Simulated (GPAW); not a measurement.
## FeAs2 (Lollingite): one start, several treatments of the self-energy

Wanted: the gap of FeAs2 (Lollingite) under several approximations, with cost.

Main program and level: GPAW 26.7.0; LDA and many-body steps on it, plane waves.

**The experiments to reproduce.**

- Gap 0.2 eV: transport gap from activated resistivity above 200 K, current along a; electrical resistivity, Arrhenius fit; bulk crystal (single crystal grown by chemical vapor transport) (“Huge Thermoelectric Power Factor: FeSb2 versus FeAs2 and RuSb2”, 2009, arxiv:0910.0784).

This is a report of a sequence of runs, with most program output left out.

## (1) Set-up

Symmetry: Pnnm, No. 58, orthorhombic system. The conventional cell has a = 5.301 Å, b = 5.986 Å, c = 2.882 Å, α = 90.00°, β = 90.00°, γ = 90.00°. Nearest to Fe lie 6 As at 2.36 to 2.39 Å. Nearest to As lie 3 Fe at 2.36 to 2.39 Å and 1 As at 2.49 Å. Farther neighbours are not listed.

Coordinates:

```
Fe As
1.0
     5.30120    0.00000    0.00000
     0.00000    5.98580    0.00000
     0.00000    0.00000    2.88220
Fe As
2 4
Direct
  0.00000 0.00000 0.00000
  0.50000 0.50000 0.50000
  0.17630 0.36240 0.00000
  0.82370 0.63760 0.00000
  0.67630 0.13760 0.50000
  0.32370 0.86240 0.50000
```

The cell and positions come from the Crystallography Open Database and are kept as given unless a step says otherwise.

## (2) Empty states on the mesh, 4×4×6 mesh, 118 bands

This step: GPAW 26.7.0; DFT, LDA, plane waves, PAW.

The sums over transitions need many empty states on a uniform mesh; this step solves for them.

The input, run.py:

```python
import json
import numpy as np
from gpaw.mpi import world
from gpaw import GPAW

calc = GPAW('gs.gpw').fixed_density(kpts={'size': (4, 4, 6), 'gamma': True},
    nbands=137,
    convergence={'bands': 118},
    txt='nscf.txt')
calc.write('full.gpw', mode='all')
res = {}
kpts = calc.get_ibz_k_points()
res['kpts'] = kpts
res['eigenvalues'] = [calc.get_eigenvalues(kpt=k) for k in range(len(kpts))]
res['n_electrons'] = calc.get_number_of_electrons()

if world.rank == 0:
    with open('result.json', 'w') as f:
        json.dump(res, f, default=lambda x: x.tolist())
```

The run is started by

```
> mpirun -n 4 gpaw python run.py
```

Wall time 2.2 min (4 MPI ranks of Arm Neoverse V2, shared host); peak memory 1.1 GiB; 8.6 min of CPU time.

Numbers from this step:

```yaml
gap: 0.2474 eV
k_of_the_valence_top: 0, 0.5, 0.1667
k_of_the_conduction_bottom: 0, 0, 0.3333
least_direct_gap: 0.4546 eV
k_points_computed: 40
lowest_point_of_the_top_converged_band_above_the_valence_top: 47.45 eV
```

On this mesh the gap is 0.247 eV.

## (3) G0W0, Godby-Needs plasmon pole

Now the one-shot GW correction: screening in the RPA, then the self-energy of the levels asked for.

This step: G0W0 with a vertex from the rALDA kernel on LDA, plane waves, PAW.

The input, run.py:

```python
import json
import numpy as np
from gpaw.mpi import world
from gpaw.response.g0w0 import G0W0

gw = G0W0('full.gpw',
    filename='gw',
    kpts=[0, 2, 6, 9],
    bands=(16, 20),
    ecut=65,
    nbands=108,
    integrate_gamma='WS',
    ppa=True,
    xc='rALDA',
    fxc_mode=None,
    fxc_modes=['GWP', 'GWS', 'GWG'],
    do_GW_too=True)
gw.calculate()
res = {mode: {k: v for k, v in r.items() if k != 'sigma_eskwn'}
       for mode, r in gw.all_results.items()}

if world.rank == 0:
    with open('result.json', 'w') as f:
        json.dump(res, f, default=lambda x: x.tolist())
```

The run is started by

```
> mpirun -n 4 gpaw python run.py
```

The job ended after 13 min (4 MPI ranks; peak memory 4 GiB; 52 min of CPU time).

Numbers from this step:

| Item | Value |
| --- | --- |
| gap with the vertex in the polarisability | 0.4404 eV |
| gap with the vertex in the self-energy | 0.7450 eV |
| gap with the vertex in both | 0.6104 eV |
| G0W0 gap on the mesh | 0.6149 eV |
| least direct G0W0 gap on the computed points | 0.7394 eV |
| Z at the valence top | 0.7094 |
| Z at the conduction bottom | 0.6940 |
| starting gap on the mesh | 0.2474 eV |
| k of the valence top | 0, 0.5, 0.1667 |
| k of the conduction bottom | 0, 0, 0.3333 |

The gap on the mesh goes from 0.25 eV to 0.61 eV, a correction of +0.37 eV.

## (4) G0W0 with rALDA vertex

run.py, as its differences from that of step 3:

```diff
@@ -9,4 +9,4 @@
     bands=(16, 20),
-    ecut=65,
-    nbands=108,
+    ecut=39,
+    nbands=50,
     integrate_gamma='WS',
@@ -14,5 +14,3 @@
     xc='rALDA',
-    fxc_mode=None,
-    fxc_modes=['GWP', 'GWS', 'GWG'],
-    do_GW_too=True)
+    fxc_mode='GWG')
 gw.calculate()
```

The run is started by

```
> mpirun -n 4 gpaw python run.py
```

Elapsed: 3.6 min, on 4 MPI ranks; peak memory 2.4 GiB; 14 min of CPU time.

This step gave:

```
quasiparticle gap on the mesh                         : 0.7668 eV
least direct quasiparticle gap on the computed points : 0.7970 eV
Z at the valence top                                  : 0.7113
Z at the conduction bottom                            : 0.6965
starting gap on the mesh                              : 0.2474 eV
k of the valence top                                  : 0, 0.5, 0.1667
k of the conduction bottom                            : 0, 0, 0.3333
```

Against G0W0 in GPAW (4×4×6 mesh, 108 bands, screening to 65 eV, Godby-Needs plasmon pole), the gap moves by +0.152 eV.

## (5) The runs together

Times are wall times on 4 MPI ranks of Arm Neoverse V2, shared host, good to a factor of about two.

```tsv
run	mesh	bands	screening cutoff (eV)	DFT gap (eV)	gap on the mesh (eV)	direct (eV)	time
G0W0, Godby-Needs plasmon pole	4×4×6	108	65	0.247	0.615	0.739	13 min
G0W0 with rALDA vertex	4×4×6	50	39	0.247	0.767	0.797	3.6 min
```

## (6) Results

| Quantity | Value |
| --- | --- |
| G0W0, Godby-Needs plasmon pole | 0.615 eV |
| G0W0 with rALDA vertex | 0.767 eV |
| known limits | not at the basis limit; no spin polarisation; d states lean on the start; no spin-orbit coupling; coarse k mesh |

What this shows: G0W0 with rALDA vertex: +0.152 eV against G0W0, Godby-Needs plasmon pole, at other bands or cutoff, so not like for like. With the rALDA kernel as a vertex the gap is 0.44 eV (in the polarisability), 0.75 eV (in the self-energy) and 0.61 eV (in both), against 0.61 eV without. Against experiment, by G0W0, Godby-Needs plasmon pole: the gap of 0.61 eV lies +0.41 eV from the measured 0.2 eV (transport, 2009). These are gaps on the mesh, at modest bands and cutoff. The calculation has static nuclei and no excitons; a measured gap holds zero-point and thermal motion, which mostly lowers it. Bands and cutoff are finite, so the gap is not at the basis limit. The miss can reach some tenths of an eV and take either sign; the mesh is an error of its own. These stock PAW sets were not made for GW; the filled d or f shell of As lies in the frozen core, which bears on start and correction. The 4×4×6 mesh is coarse for this cell, which bears on the long-range parts of exchange and screening. Mesh or cutoff lie under what a gap needs, so these runs test behaviour and cost; their gaps are not to be quoted. The runs have no spin polarisation. For a closed low-spin shell that is the natural state; where a d or f shell is open it is a constraint, and the gap is then not the crystal's own. With d states at the gap, one-shot GW leans hard on its start. The many-body steps are scalar-relativistic: spin-orbit coupling is not in them.

[Paths, hosts, dates, memory and timing lines, banners, echoed tables and standing remarks are left out of the program output.]

[Logs are printed without paths, hosts, clocks, repeated set-up lines and the standing remarks that a program may print on its own settings, such as how far it seeks lower states.]

[Runs of the session that timed out or met a known fault of the program may be left out.]

[Hosts, paths, dates, database ids (printed as entryN), source tags and the programs' standing remarks are cut or masked in the printed files.]
